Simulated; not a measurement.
# Localised basis functions on SiO2(100) slab with Cu (78 atoms), part 3 of 3

Wanted: errors and times of a linear-scaling basis for SiO2(100) slab with Cu (78 atoms). A setting counts as converged where the r.m.s. difference of forces stays under 1 % of the r.m.s. force.

Kohn-Sham DFT, PBE+D3(BJ), PAW (set soft_2), plane waves.

The cell: 24 Si, 48 O and 6 Cu. Beside vacuum, support functions can miss their usual error bounds without a warning. The main run has no spin polarisation.

So far. Step 6 (Support functions medium, radius 4.2 Å): Forces differ from the reference by 1.1 meV/Å r.m.s., 0.052 % of their size, well within a tolerance of 1 %; the energy by -5.0 meV/atom. It took 4 min and 22 cycles; the reference's time can't be set against it, since the two runs asked for unlike analyses. The two runs also began from different starting densities, which bears on cycles and time.

### 9. Local order

Bonds and neighbours are counted at the geometry of the runs.

Normalised to the volume that the atoms fill. g(r), total and by pair (bins of 0.2 Å):

| r (Å) | total | O-O | O-Si | O-Cu | Si-Si | Si-Cu | Cu-Cu |
| --- | --- | --- | --- | --- | --- | --- | --- |
| 1.70 | 0.35 | 0.00 | 0.94 | 0.00 | 0.00 | 0.00 | 0.00 |
| 1.90 | 6.01 | 0.00 | 15.09 | 3.02 | 0.00 | 0.00 | 0.00 |
| 2.10 | 0.05 | 0.00 | 0.00 | 0.57 | 0.00 | 0.00 | 0.00 |
| 2.30 | 0.00 | 0.00 | 0.00 | 0.00 | 0.00 | 0.00 | 0.00 |
| 2.50 | 0.55 | 0.00 | 0.00 | 0.00 | 5.75 | 0.00 | 0.00 |
| 2.70 | 0.95 | 1.83 | 0.00 | 0.00 | 2.69 | 0.00 | 0.00 |
| 2.90 | 0.03 | 0.07 | 0.00 | 0.00 | 0.00 | 0.00 | 0.00 |
| 3.10 | 0.95 | 2.29 | 0.00 | 0.00 | 0.00 | 0.00 | 15.20 |
| 3.30 | 2.43 | 5.68 | 0.00 | 0.00 | 0.00 | 4.97 | 7.20 |
| 3.50 | 0.67 | 1.78 | 0.00 | 0.00 | 0.00 | 0.00 | 0.00 |
| 3.70 | 1.55 | 0.87 | 2.71 | 2.01 | 0.00 | 0.00 | 0.00 |
| 3.90 | 0.25 | 0.12 | 0.54 | 0.00 | 0.00 | 0.00 | 0.00 |
| 4.10 | 2.06 | 0.64 | 4.79 | 0.00 | 0.00 | 0.00 | 0.00 |
| 4.30 | 0.28 | 0.56 | 0.00 | 0.74 | 0.00 | 0.00 | 0.00 |
| 4.50 | 0.01 | 0.03 | 0.00 | 0.00 | 0.00 | 0.00 | 0.00 |
| 4.70 | 0.72 | 0.61 | 0.23 | 1.26 | 3.02 | 0.00 | 0.00 |
| 4.90 | 0.93 | 0.00 | 1.57 | 0.58 | 1.90 | 2.10 | 0.00 |
| 5.10 | 0.68 | 0.88 | 0.35 | 0.00 | 1.68 | 0.18 | 7.05 |
| 5.30 | 0.99 | 0.62 | 1.47 | 0.00 | 2.05 | 0.00 | 1.37 |
| 5.50 | 2.59 | 3.04 | 2.08 | 0.85 | 5.98 | 0.00 | 0.00 |
| 5.70 | 0.43 | 1.12 | 0.00 | 0.07 | 0.00 | 0.00 | 0.00 |
| 5.90 | 0.67 | 0.86 | 0.92 | 0.00 | 0.00 | 0.00 | 0.00 |
| 6.10 | 1.20 | 1.94 | 1.22 | 0.00 | 0.00 | 0.00 | 0.00 |
| 6.30 | 0.43 | 0.10 | 0.90 | 0.00 | 0.00 | 1.04 | 0.00 |
| 6.50 | 1.08 | 0.99 | 1.50 | 1.26 | 0.00 | 0.34 | 0.00 |
| 6.70 | 0.86 | 1.26 | 0.77 | 0.93 | 0.00 | 0.00 | 0.00 |
| 6.90 | 0.77 | 1.08 | 0.64 | 0.05 | 1.15 | 0.00 | 1.55 |
| 7.10 | 0.89 | 0.73 | 0.38 | 0.92 | 3.38 | 0.91 | 3.02 |

Bonds by pair of elements; cutoffs follow the first minimum of g(r), held within bounds set by covalent radii, and pairs that aren't listed don't count as bonded (cutoffs were set anew for this text, so counts can differ from the run's own analysis):

| pair A-B | cutoff (Å) | bonds | mean length (Å) | spread (Å) | shortest (Å) | B about A | A about B |
| --- | --- | --- | --- | --- | --- | --- | --- |
| O-Si | 2.16 | 96 | 1.87 | 0.043 | 1.74 | 2 | 4 |
| O-Cu | 2.38 | 6 | 1.97 | 0.033 | 1.91 | 0.125 | 1 |

How many atoms have how many bonded neighbours:

| element | mean | 1 | 2 | 3 | 4 |
| --- | --- | --- | --- | --- | --- |
| Cu | 1 | 6 | 0 | 0 | 0 |
| O | 2.12 | 0 | 42 | 6 | 0 |
| Si | 4 | 0 | 0 | 0 | 24 |

Oxygen atoms by the number of network formers (Si, P, Ge, B, Al, As, Ga) bound to them:

| network formers bound to O | O atoms | per cent |
| --- | --- | --- |
| 0 | 0 | 0 |
| 1 | 0 | 0 |
| 2 | 48 | 100 |

Network units: each former by its oxygen neighbours and how many of them bridge to another former:

| former | O neighbours | bridging O | atoms |
| --- | --- | --- | --- |
| Si | 4 | 4 | 24 |

First main peaks of g(r), for some of the pairs, lie near 1.87 Å (O-Si), 1.97 Å (O-Cu), 2.58 Å (Si-Si), 3.36 Å (Si-Cu) and 3.17 Å (Cu-Cu). With the cutoffs above, all Cu atoms have 1, 88 % of O atoms have 2 and all Si atoms have 4 bonded neighbours. Counting bonds to Si alone, not to Cu, 100 % of the oxygens join two of these atoms and 0 % one. The commonest Si unit has 4 oxygens, 4 of them shared with other formers (24 of 24 atoms).

Local excerpt of 14 atoms (numbers count through the whole input) about O19, which has 3 bonded neighbours where the commonest count for O is 2; x, y, z are measured from there.

| atom | x | y | z | distance (Å) | bonds | Löwdin charge (e) | Fx | Fy | Fz (eV/Å) |
| --- | --- | --- | --- | --- | --- | --- | --- | --- | --- |
| O19 | 0.00 | 0.00 | 0.00 | 0.00 | 3 | -0.72 | 0.11 | 2.51 | -2.72 |
| Si16 | 1.28 | 0.95 | -0.96 | 1.86 | 4 | 1.50 | 0.53 | 0.01 | -1.36 |
| Si62 | -1.27 | 0.95 | -1.01 | 1.88 | 4 | 1.45 | -0.26 | -0.32 | -1.30 |
| Cu78 | -0.03 | 0.01 | 1.99 | 1.99 | 1 | 0.19 | -0.04 | 0.76 | 0.28 |
| O20 | 0.04 | 1.87 | -1.99 | 2.73 | 2 | -0.66 | -0.16 | -2.98 | 3.62 |
| O22 | 2.54 | 1.84 | 0.00 | 3.14 | 3 | -0.73 | 0.11 | -2.14 | -2.54 |
| O70 | -2.60 | 1.86 | 0.00 | 3.19 | 3 | -0.72 | 0.11 | -2.27 | -3.06 |
| O69 | -2.58 | -0.02 | -2.02 | 3.28 | 2 | -0.65 | 0.01 | 3.23 | 3.81 |
| O21 | 2.64 | 0.07 | -1.98 | 3.30 | 2 | -0.67 | -0.33 | 2.57 | 3.36 |
| O18 | 0.04 | -2.30 | -2.38 | 3.31 | 2 | -0.68 | -0.49 | -3.01 | -3.19 |
| Cu74 | -2.54 | 1.90 | 1.90 | 3.69 | 1 | 0.23 | 0.06 | -0.74 | 0.81 |
| Cu77 | 2.64 | 1.85 | 1.97 | 3.78 | 1 | 0.20 | 0.12 | -0.78 | 0.39 |
| Si64 | -3.85 | 0.92 | -1.00 | 4.08 | 4 | 1.48 | -0.42 | 0.14 | -1.51 |
| Si14 | 3.87 | 0.92 | -1.00 | 4.10 | 4 | 1.52 | 0.32 | 0.08 | -1.14 |

The column of bonds counts only the pairs O-Si within 2.16 Å, O-Cu within 2.38 Å; other neighbours, such as metal atoms beside each other in a compound, aren't counted, and periodic images can show an atom twice.

### 10. Outcome

- free energy per atom: -1054.5147 eV/atom
- r.m.s. force component: 2.119 eV/Å
- wall time of the 5 DFT runs: 19 min

**Reading.** Against plane waves at 420 eV, the forces differ by 1.2 meV/Å (0.055 %) with support functions medium. At 78 atoms the fastest of the runs at a preset level, support functions low, takes roughly 2.3 times the time of plane waves (whose run also made extra analyses, so the like-for-like ratio is larger), in 18 SCF cycles against 13. Differences between support functions and plane waves include what basis error the plane-wave run still has. The force difference hardly changes among these support-function runs, which points to the basis of the plane-wave reference as its main source.

Counting bands leaves a spacing of only 0.12 eV (on the run's k-points), which the smearing bridges: 4 levels are partly filled by over 2 %, so a gap, if any, is small at this level. With the cutoffs above, all Cu atoms have 1, 88 % of O atoms have 2 and all Si atoms have 4 bonded neighbours.

What to keep in mind: The geometry was built by rule, was displaced at random and isn't relaxed at this level: its force components are 2.1 eV/Å r.m.s. The slab bears a dipole and has periodic images along its normal, so a spurious field crosses the vacuum. The published positions, changed by the recipe (random displacements or longer bonds to H), lie far from the minimum at this level of theory.

Measured cost of this study's runs, whether or not they are used above (CuSi4O8, 78 atoms, k-mesh 1×2×1), all on 4 threads of Intel Xeon Platinum 8259CL at 2.50GHz (Skylake/Cascade Lake), shared host:

| run | level | cutoff | runs | wall time |
| --- | --- | --- | --- | --- |
| SCF and DOS | PBE+D3(BJ) | 420 eV | 1 | 1.7 min |
| SCF | PBE+D3(BJ), medium-accuracy support functions | 464 eV | 3 | 4 to 4.8 min each |
| SCF | PBE+D3(BJ), low-accuracy support functions | 420 eV | 1 | 3.9 min |

[Hosts, paths, dates, database ids (printed as entryN), source tags and the programs' standing remarks are cut or masked in the printed files.]
